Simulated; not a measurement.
**BaCeO3 (Pm-3m): following an unstable mode**

Which phase does BaCeO3 (Pm-3m) fall into along its unstable mode, and how much energy does it gain?

Calculated with an electronic-structure code; DFT PBEsol+U, scalar-relativistic, plane waves, PAW.

Most raw output is cut from this account.

The database entry behind the starting cell is an old determination (1934), so it need not match the best structure at ambient conditions.

**1. The starting structure**

Symmetry: Pm-3m, No. 221, cubic system. The conventional cell has a = 4.428 Å, b = 4.428 Å, c = 4.428 Å, α = 90.00°, β = 90.00°, γ = 90.00°. Nearest to Ba lie 12 O at 3.13 Å. Ce has 6 O at 2.21 Å nearest. Nearest to O lie 2 Ce at 2.21 Å and 4 Ba at 3.13 Å. Farther neighbours and most contacts between anions are not listed.

**2. The dispersion**

The cell comes from relaxations at this level that are not shown. Stability and thermal properties need the whole zone. Linear response on a 4×4×4 q mesh gives force constants as far as a supercell of that size would, and the tensors from the zone-centre run are typed in so that the long-range dipole term is interpolated apart.

Contents of input.yaml:

```yaml
crystal:
  lattice:
    - [4.4276656135, 0.0, 0.0]
    - [0.0, 4.4276656135, 0.0]
    - [0.0, 0.0, 4.4276656135]
  atoms:
    - { symbol: Ba, position: [0.0, 0.0, 0.0] }
    - { symbol: Ce, position: [0.5, 0.5, 0.5] }
    - { symbol: O, position: [0.5, 0.5, 0.0] }
    - { symbol: O, position: [0.0, 0.5, 0.5] }
    - { symbol: O, position: [0.5, 0.0, 0.5] }
kpoints:
  mp_grid: { grid: [4, 4, 4] }
hamiltonian:
  xc: pbesol
  hubbard: { sites: [{ species: Ce, l: f, u_eff: 5.0 }] }
scf:
  occupations: { method: fixed }
  convergence: { dr2_threshold: 1.0e-10 }
output:
  eigenvalues: true
phonons:
  method: dfpt
  qmesh: [4, 4, 4]
  temperatures: { t_max: 1000, t_step: 50 }
  qpath:
    path:
      - [[0.0, 0.0, 0.0], [0.0, 0.5, 0.0], [0.5, 0.5, 0.0], [0.0, 0.0, 0.0], [0.5, 0.5, 0.5], [0.0, 0.5, 0.0]]
      - [[0.5, 0.5, 0.5], [0.5, 0.5, 0.0]]
    npoints: 10
  non_analytic_term:
    high_frequency_dielectric_tensor: [[5.0217, 0.0, 0.0], [0.0, 5.0217, 0.0], [0.0, 0.0, 5.0217]]
    born_effective_charges:
      - { species: Ba, tensor: [[2.7389, 0.0, 0.0], [0.0, 2.7389, 0.0], [0.0, 0.0, 2.7389]] }
      - { species: Ce, tensor: [[5.6118, 0.0, 0.0], [0.0, 5.6118, 0.0], [0.0, 0.0, 5.6118]] }
      - { species: O, tensor: [[-1.6895, 0.0, 0.0], [0.0, -1.6895, 0.0], [0.0, 0.0, -4.9716]] }
      - { species: O, tensor: [[-4.9716, 0.0, 0.0], [0.0, -1.6895, 0.0], [0.0, 0.0, -1.6895]] }
      - { species: O, tensor: [[-1.6895, 0.0, 0.0], [0.0, -4.9716, 0.0], [0.0, 0.0, -1.6895]] }
    source: "zone-centre run at this cell"
```

The run is started by

```console
$ dft run input.yaml --threads 8 --pin off --max-ram 14336MiB --backend cpu --events-out ev --progress --plain --runs-dir out
```

It took 2.4 min on 8 threads of AMD EPYC 7R43, shared host; peak memory 2 GiB.

A gap read on the k-mesh alone can miss the band edges.

Numbers from this step:

| Property | Result |
| --- | --- |
| gap on the k-mesh | 2.881 eV |
| volume per atom | 17.36 Å³ |
| sum-rule residual before enforcement | 6.92e-5 eV/Å² |
| lowest frequency on the path | -173.1 cm⁻¹ |
| point group | m-3m |
| highest frequency on the path or at a solved wavevector | 748.8 cm⁻¹ |
| highest optical mode at the zone centre (no LO-TO term) | 459.0 cm⁻¹ |
| lowest optical zone-centre mode | -90.85 cm⁻¹ |
| lowest mode on the q mesh (acoustic modes at Γ apart) | -173.1 cm⁻¹ |

Frequencies (cm⁻¹) solved at each irreducible wavevector; negative means imaginary. Frequencies by wavevector, by row:

```csv
q in reciprocal lattice units,star,mode 1,mode 2,mode 3,mode 4,mode 13,mode 14,mode 15
0 0 0,1,-90.8,-90.8,-90.8,0,459,459,459
0 0 0.25,6,-71.7,-71.7,25.2,25.2,458.1,458.1,653.3
0 0 -0.5,3,-44.1,-44.1,24.6,24.6,457.1,457.1,664.4
0 0.25 0.25,12,-110.6,-67.1,-49.3,43.9,442.9,457.2,679.9
0 0.25 -0.5,12,-123.1,-52.4,-49.4,-10.4,437.5,456.1,696
0 -0.5 -0.5,3,-160.2,-80,-80,40.8,426.9,454.9,718.2
0.25 0.25 0.25,8,-114.5,-104,-104,-17.6,440.6,440.6,701.9
0.25 0.25 -0.5,12,-133.6,-118.5,-101.7,-32.1,433,438.2,717.7
0.25 -0.5 -0.5,6,-166.7,-130.8,-130.8,-27.4,423.3,433.6,734.7
-0.5 -0.5 -0.5,1,-173.1,-173.1,-173.1,-31.9,419.7,419.7,748.8
```

Interpolated from a 4×4×4 q mesh, with the LO-TO term (at Γ the limit along the path; where Γ stands inside the path, tables give the limit on arrival). The phonon branches at the labelled points (cm⁻¹):

```csv
point,branch 1,branch 2,branch 3,branch 4,branch 12,branch 13,branch 14,branch 15
Γ,-91,-91,0,0,229,459,459,644
halfway,-72,-72,25,25,270,458,458,653
X,-44,-44,25,25,307,457,457,664
halfway,-123,-52,-49,-10,303,438,456,696
M,-160,-80,-80,41,299,427,455,718
halfway,-111,-67,-49,44,282,443,457,680
Γ,-91,-91,0,0,229,459,459,644
halfway,-114,-104,-104,-18,282,441,441,702
R,-173,-173,-173,-32,265,420,420,749
halfway,-134,-118,-102,-32,294,433,438,718
X,-44,-44,25,25,307,457,457,664
jump to R,-173,-173,-173,-32,265,420,420,749
halfway,-167,-131,-131,-27,283,423,434,735
M,-160,-80,-80,41,299,427,455,718
```

Symmetry leaves 10 wavevectors to solve. The lowest mode among them, the acoustic zeros apart, lies at q = (-0.5, -0.5, -0.5) and is imaginary, 173.1i cm⁻¹, so the energy falls along it.

**3. The mode frozen in, largest atomic shift 0 Å**

The mode followed lies at q = (-0.5, -0.5, -0.5) with frequency 173.1i cm⁻¹ and is 3-fold degenerate, the softest among the wavevectors solved. At small amplitude the distorted cell has space group no. 167 by a symmetry search on the positions. The undistorted cell that holds it gives the zero of energy on the same k mesh.

System of this step: BaCeO3. The structure is cubic, space group Pm-3m (No. 221). Conventional cell: a = 4.428 Å, b = 4.428 Å, c = 4.428 Å, α = 90.00°, β = 90.00°, γ = 90.00°. Nearest to Ba lie 12 O at 3.13 Å. Ce has 6 O at 2.21 Å nearest. Nearest to O lie 2 Ce at 2.21 Å and 4 Ba at 3.13 Å. Farther neighbours and most contacts between anions are not listed.

Contents of input.yaml:

```yaml
crystal:
  lattice:
    - [4.4276656135, 4.4276656135, 0.0]
    - [4.4276656135, 0.0, 4.4276656135]
    - [4.4276656135, 0.0, -4.4276656135]
  atoms:
    - { symbol: Ba, position: [0.0, 0.0, 0.0] }
    - { symbol: Ba, position: [0.0, 0.5, 0.5] }
    - { symbol: Ce, position: [0.5, 0.25, 0.75] }
    - { symbol: Ce, position: [0.5, 0.75, 0.25] }
    - { symbol: O, position: [0.5, 0.0, 0.0] }
    - { symbol: O, position: [0.5, 0.5, 0.5] }
    - { symbol: O, position: [0.5, 0.0, 0.5] }
    - { symbol: O, position: [0.5, 0.5, 0.0] }
    - { symbol: O, position: [0.0, 0.5, 0.0] }
    - { symbol: O, position: [0.0, 0.0, 0.5] }
kpoints:
  mp_grid: { grid: [4, 4, 4] }
hamiltonian:
  xc: pbesol
  hubbard: { sites: [{ species: Ce, l: f, u_eff: 5.0 }] }
scf:
  occupations: { method: gaussian, width: 0.02 }
output:
  forces: true
  stress: true
  eigenvalues: true
```

The job ended after 3 s (8 threads; peak memory 0.79 GiB).

This step gave:

* pressure: 0.01686 GPa
* gap on the k-mesh: 2.874 eV
* energy from the undistorted cell: 0 meV/atom

At this level the gap is 2.87 eV on the k-mesh of the self-consistent run, which can miss the band edges.

**4. The mode frozen in, largest atomic shift 0.45 Å**

The atoms are moved along the unstable eigenvector, the largest shift by 0.45 Å, with the cell fixed.

input.yaml, the sections that differ from step 3:

```yaml
crystal:
  lattice:
    - [4.4276656135, 4.4276656135, 0.0]
    - [4.4276656135, 0.0, 4.4276656135]
    - [4.4276656135, 0.0, -4.4276656135]
  atoms:
    - { symbol: Ba, position: [0.0, 0.0, 0.0] }
    - { symbol: Ba, position: [0.0, 0.5, 0.5] }
    - { symbol: Ce, position: [0.5, 0.25, 0.75] }
    - { symbol: Ce, position: [0.5, 0.75, 0.25] }
    - { symbol: O, position: [0.5718658723, 0.0, 0.0] }
    - { symbol: O, position: [0.4281341277, 0.5, 0.5] }
    - { symbol: O, position: [0.5718658723, -0.0718658723, 0.5] }
    - { symbol: O, position: [0.4281341277, 0.5718658723, 0.0] }
    - { symbol: O, position: [0.0, 0.4281341277, 0.0] }
    - { symbol: O, position: [0.0, 0.0718658723, 0.5] }
# kpoints, hamiltonian, scf, output: as in step 3
```

Wall time 3.9 s (8 threads); peak memory 0.95 GiB.

Numbers from this step:

| Property | Result |
| --- | --- |
| pressure | -2.995 GPa |
| gap on the k-mesh | 2.741 eV |
| energy from the undistorted cell | -54.55 meV/atom |

The energy, extrapolated to zero smearing, is -54.55 meV/atom against the undistorted cell.

The run ends at a pressure of -3.00 GPa, with forces up to 0.031 eV/Å.

**5. Energy along the mode, all amplitudes (two of the runs are shown above)**

An imaginary frequency means negative curvature, so the energy should fall and then rise again as anharmonic terms take over.

Numbers from this step:

```
depth at the lowest point sampled  : 54.55 meV/atom
largest atomic shift at that point : 0.45 Å
```

Table of energy from the parent by largest atomic shift:

```csv
largest atomic shift (Å),energy from the parent (meV/atom)
0.000,0
0.040,-0.846
0.080,-3.34
0.140,-9.88
0.220,-22.5
0.320,-40.5
0.450,-54.5
0.600,-29.2
```

Displacement at unit largest shift by atom:

```csv
atom,x (Å),y (Å),z (Å),size
Ba1,0.000,0.000,0.000,0.000
Ba2,0.000,0.000,0.000,0.000
Ce3,0.000,0.000,0.000,0.000
Ce4,0.000,0.000,0.000,0.000
O5,0.707,0.707,0.000,1.000
O6,-0.707,-0.707,0.000,1.000
O7,0.000,0.707,-0.707,1.000
O8,0.000,-0.707,0.707,1.000
O9,-0.707,0.000,-0.707,1.000
O10,0.707,0.000,0.707,1.000
```

The lowest of the steps tried is at 0.45 Å, 54.5 meV/atom below the parent; the bottom of the well need not coincide with a step.

**6. Relaxation from the frozen mode**

Starting from the lowest point found, all atoms and the cell are let go, so that strain and other modes of the same symmetry can join in.

Edit input.yaml of step 4 so:

```diff
@@ -22,3 +22,3 @@
 scf:
-  occupations: { method: gaussian, width: 0.02 }
+  occupations: { method: fixed }
 output:
@@ -27 +27,6 @@
   eigenvalues: true
+relax:
+  adjacent_minimum: "off"
+  f_tol: 0.002
+  max_steps: 120
+  cell: { stress_tol: 0.03 }
```

Wall time 12 s (8 threads); peak memory 0.97 GiB.

Step by step:

```csv
step,energy less that of the first step (eV),largest force component (eV/Å),pressure (GPa),volume (Å³)
1,0.0000,0.0219,-3.00,173.60
2,0.0074,0.0008,4.54,162.96
3,-0.0649,0.0071,-0.11,169.13
4,-0.0657,0.0028,0.03,168.91
5,-0.0657,0.0012,0.02,168.92
6*,-0.0542,0.0014,-0.10,168.92
7,-0.0547,0.0001,0.00,168.77
8*,-0.0541,0.0001,0.00,168.77
```

Relaxation steps marked * repeat the geometry before them on a plane-wave basis chosen anew for their cell, so energy and pressure can jump there. Relaxation step 2 was tried and not accepted.

The run keeps the 12 symmetry operations that it works with, so distortions that break them were not tested.

```csv
"conventional cell, symmetrised",before,after,change
a (Å),6.262,6.237,-0.4 %
b (Å),6.262,6.237,-0.4 %
c (Å),15.338,15.029,-2.0 %
volume (Å³/atom),17.36,16.88,-2.8 %
```

The atoms that moved most (Å, as changes of fractional coordinates times the final cell):

```csv
atom,dx,dy,dz,length
O9,-0.019,0.000,-0.019,0.027
O7,0.000,0.019,-0.019,0.027
O10,0.019,0.000,0.019,0.027
O8,0.000,-0.019,0.019,0.027
O5,0.019,0.019,0.000,0.027
O6,-0.019,-0.019,0.000,0.027
```

The relaxed structure:

```cif
data_structure
_symmetry_space_group_name_H-M 'P 1'
_symmetry_Int_Tables_number 1
_cell_length_a 6.2370
_cell_length_b 6.2370
_cell_length_c 6.1696
_cell_angle_alpha 90.000
_cell_angle_beta 59.638
_cell_angle_gamma 60.000
_cell_volume 168.77
loop_
_atom_site_label
_atom_site_type_symbol
_atom_site_fract_x
_atom_site_fract_y
_atom_site_fract_z
_atom_site_occupancy
Ba1 Ba 0.00000 0.00000 0.00000 1
Ba2 Ba 0.00000 0.50000 0.50000 1
Ce3 Ce 0.50000 0.25000 0.75000 1
Ce4 Ce 0.50000 0.75000 0.25000 1
O5 O 0.57616 0.00000 0.00000 1
O6 O 0.42384 0.50000 0.50000 1
O7 O 0.57616 0.92384 0.50000 1
O8 O 0.42384 0.57616 0.00000 1
O9 O 0.00000 0.42384 0.00000 1
O10 O 0.00000 0.07616 0.50000 1
```

This step gave:

```
pressure          : -0.004511 GPa
gap on the k-mesh : 2.769 eV
volume per atom   : 16.88 Å³
```

The distorted start has space group R-3c; the relaxation ends in R-3c.

**7. The new phase in its own primitive cell**

The relaxed structure is symmetrised, reduced to its primitive cell and relaxed tightly, as its phonons need.

Contents of input.yaml:

```yaml
crystal:
  lattice:
    - [3.1184923777, 1.8004624137, 5.0097622593]
    - [-3.1184923777, 1.8004624137, 5.0097622593]
    - [0.0, -3.6009248274, 5.0097622593]
  atoms:
    - { symbol: Ba, position: [0.75, 0.75, 0.75] }
    - { symbol: Ba, position: [0.25, 0.25, 0.25] }
    - { symbol: Ce, position: [0.5, 0.5, 0.5] }
    - { symbol: Ce, position: [0.0, 0.0, 0.0] }
    - { symbol: O, position: [0.3261630581, 0.75, 0.1738369419] }
    - { symbol: O, position: [0.6738369419, 0.25, 0.8261630581] }
    - { symbol: O, position: [0.25, 0.8261630581, 0.6738369419] }
    - { symbol: O, position: [0.75, 0.1738369419, 0.3261630581] }
    - { symbol: O, position: [0.1738369419, 0.3261630581, 0.75] }
    - { symbol: O, position: [0.8261630581, 0.6738369419, 0.25] }
kpoints:
  mp_grid: { grid: [6, 6, 6] }
hamiltonian:
  xc: pbesol
  hubbard: { sites: [{ species: Ce, l: f, u_eff: 5.0 }] }
scf:
  occupations: { method: fixed }
output:
  forces: true
  stress: true
  eigenvalues: true
relax:
  adjacent_minimum: "off"
  f_tol: 0.001
  max_steps: 60
  cell: { stress_tol: 0.01 }
```

Wall time 6.8 s (8 threads); peak memory 1.1 GiB.

Little changed from the start: no atom moved by 0.005 Å and no cell edge by 0.1 %.

Numbers from this step:

- pressure: -0.004884 GPa
- direct gap on mesh: 2.769 eV

The largest force component left is 0.047 meV/Å and the pressure is -0.005 GPa, within the tolerances set. The cell now holds 16.88 Å³/atom.

**8. Modes of the new phase, k-mesh 6×6×6**

A relaxed structure may still be a saddle point, so its zone-centre modes are computed. The response to a homogeneous field gives the Born charges and the dielectric tensor.

Edit input.yaml of step 7 so:

```diff
@@ -23,10 +23,8 @@
   occupations: { method: fixed }
+  convergence: { dr2_threshold: 1.0e-10 }
 output:
-  forces: true
-  stress: true
   eigenvalues: true
-relax:
-  adjacent_minimum: "off"
-  f_tol: 0.001
-  max_steps: 60
-  cell: { stress_tol: 0.01 }
+phonons:
+  method: dfpt
+  dielectric: true
+  rigid_motions: translations
```

Elapsed: 4.3 min, on 8 threads; peak memory 6.9 GiB; 30 min of CPU time.

This step gave:

- sum-rule residual before enforcement: 5.04e-5 eV/Å²
- miss of the charge sum rule: 0.01402 e
- estimated error of the dielectric tensor: 0.03733
- estimated error of the Born charges: 0.02696 e
- point group: -3m
- highest optical mode at the zone centre (no LO-TO term): 684.5 cm⁻¹
- lowest optical zone-centre mode: -40.62 cm⁻¹
- mean high-frequency dielectric constant: 5.067
- largest Born charge (third of the trace): 5.637 e
- top of the zone-centre spectrum with the field: 684.5 cm⁻¹

Without the LO-TO term. Patterns of degenerate modes are one choice out of their space. Modes at Γ, with each element's share of the kinetic energy (negative means imaginary):

```csv
mode,frequency (cm⁻¹),symmetry,Ba %,Ce %,O %
1,-40.6,Eg,24,0,76
2,-40.6,Eg,24,0,76
3,0.0,acoustic,42,43,15
4,0.0,acoustic,42,43,15
5,0.0,acoustic,42,43,15
6,22.3,A2u,45,9,46
7,53.9,A2g,95,0,5
8,91.1,Eu,31,11,58
9,91.1,Eu,31,11,58
10,129.8,Eg,75,0,25
11,129.8,Eg,75,0,25
12,156.9,Eu,24,35,42
13,156.9,Eu,24,35,42
14,171.4,A2u,12,44,43
15,196.6,Eu,3,63,35
16,196.6,Eu,3,63,35
17,205.2,A1u,0,93,7
18,251.3,Eu,0,46,54
19,251.3,Eu,0,46,54
20,252.4,A1g,0,0,100
21,267.7,A2g,5,0,95
22,285.0,A1u,0,7,93
23,312.7,Eg,0,0,100
24,312.7,Eg,0,0,100
25,358.4,Eg,0,0,100
26,358.4,Eg,0,0,100
27,374.1,A2u,0,4,96
28,395.5,Eu,0,3,97
29,395.5,Eu,0,3,97
30,684.5,A2g,0,0,100
```

Displacements in mode 1 (-40.6 cm⁻¹), the largest set to 1:
```
Ba1 -0.28 -0.13  0.00
Ba2  0.28  0.13  0.00
Ce3  0.00  0.00  0.00
Ce4  0.00  0.00  0.00
O5  -0.55 -0.11  0.59
O6   0.55  0.11 -0.59
O7   0.64  0.32  1.00
O8  -0.64 -0.32 -1.00
O9  -0.41 -0.29  0.41
O10  0.41  0.29 -0.41
```

Displacements in mode 24 (312.7 cm⁻¹), the largest set to 1:
```
Ba1  0.03  0.00  0.00
Ba2 -0.03  0.00  0.00
Ce3  0.00  0.00  0.00
Ce4  0.00  0.00  0.00
O5  -0.01  0.59  0.21
O6   0.01 -0.59 -0.21
O7   0.02  0.58  0.21
O8  -0.02 -0.58 -0.21
O9   1.00  0.00  0.00
O10 -1.00  0.00  0.00
```

Optical modes at the zone centre, without and with the macroscopic field of the longitudinal modes; each column is sorted by frequency, so a row need not hold one and the same mode. Modes with and without the field, by row:

```csv
rank among optical modes,no field (cm⁻¹),"q along (1, 0, 0) (cm⁻¹)","q along (0, 0, 1) (cm⁻¹)"
1,-40.6,-40.6,-40.6
2,-40.6,-40.6,-40.6
3,22.3,22.3,53.9
4,53.9,53.9,91.1
5,91.1,91.1,91.1
6,91.1,107.2,95.4
7,129.8,129.8,129.8
8,129.8,129.8,129.8
9,156.9,156.9,156.9
10,156.9,160.1,156.9
11,171.4,171.4,196.6
12,196.6,196.6,196.6
13,196.6,205.2,205.2
14,205.2,213.2,227.6
15,251.3,251.3,251.3
16,251.3,252.4,251.3
17,252.4,267.7,252.4
18,267.7,285,267.7
19,285,312.7,285
20,312.7,312.7,312.7
21,312.7,312.9,312.7
22,358.4,358.4,358.4
23,358.4,358.4,358.4
24,374.1,374.1,395.5
25,395.5,395.5,395.5
26,395.5,594.3,581.2
27,684.5,684.5,684.5
```

Born charge (rows field, columns displacement) (e), principal values of the symmetric part by kind of site:

```csv
atom,atoms with these values,low,middle,high,mean
Ba1,2,2.40,2.81,2.81,2.68
Ce3,2,5.43,5.74,5.74,5.64
O5,6,-4.69,-2.01,-1.62,-2.77
```

In full for Ba1:

```
2.81 0.00 0.00
0.00 2.81 0.00
0.00 0.00 2.40
```

High-frequency dielectric tensor:

```
5.14 0.00 0.00
0.00 5.14 0.00
0.00 0.00 4.91
```

Transverse modes; imaginary modes are left out. Infrared lines, with heights relative to the strongest:

```csv
position (cm⁻¹),relative intensity
22,16
54,0.0
91,14
130,0.0
157,5.1
171,19
196,32
205,0.0
251,63
252,0.0
268,0.0
285,0.0
313,0.0
358,0.0
374,63
396,100
684,0.0
```

Before it was imposed, the acoustic sum rule was missed by 5.0e-5 eV/Å² and the charge sum rule by 0.014 e. Small misses are needed for a sound result but don't prove that mesh and cutoff are converged. The lowest optical mode is imaginary, 40.6i cm⁻¹, so the energy falls along it.

**9. Outcome**

```
unstable mode of the parent                                                      : q = (-0.5, -0.5, -0.5), 173i cm⁻¹
depth at the lowest point sampled                                                : 54.5 meV/atom
largest atomic shift at that point                                               : 0.45 Å
space group reached (within 0.01 Å)                                              : R-3c
energy gained over the parent (first relaxation, on the mesh of the frozen mode) : 60.0 meV/atom
volume per atom, phase reached                                                   : 16.9 Å³
gap on the k-mesh, phase reached                                                 : 2.77 eV
lowest optical zone-centre mode, phase reached                                   : -40.6 cm⁻¹
highest optical mode at the zone centre (no LO-TO term), phase reached           : 685 cm⁻¹
```

**Reading.** Along this mode the structure falls into R-3c, 60.0 meV/atom below the parent. At the parent's cell the well is 54.55 meV/atom deep on the steps tried, with its lowest point at a shift of 0.45 Å. Relaxing atoms and cell changes the gain by +5.41 meV/atom against the lowest step (energies at zero smearing). The new phase still has an imaginary mode at the zone centre of its cell, so it is a saddle point on the way to a lower structure. Of the 3 patterns followed to their end from this parent, this one ends 2.93 meV/atom above the lowest, Imma. Each path keeps the symmetry of its pattern, so a lower phase may lie along a pattern not tried. Spin-orbit coupling is left out, which can matter for the heavy elements here.

[Logs are printed without paths, hosts, clocks, repeated set-up lines and the standing remarks that a program may print on its own settings, such as how far it seeks lower states.]

[Hosts, paths, dates, database ids (printed as entryN), source tags and the programs' standing remarks are cut or masked in the printed files.]
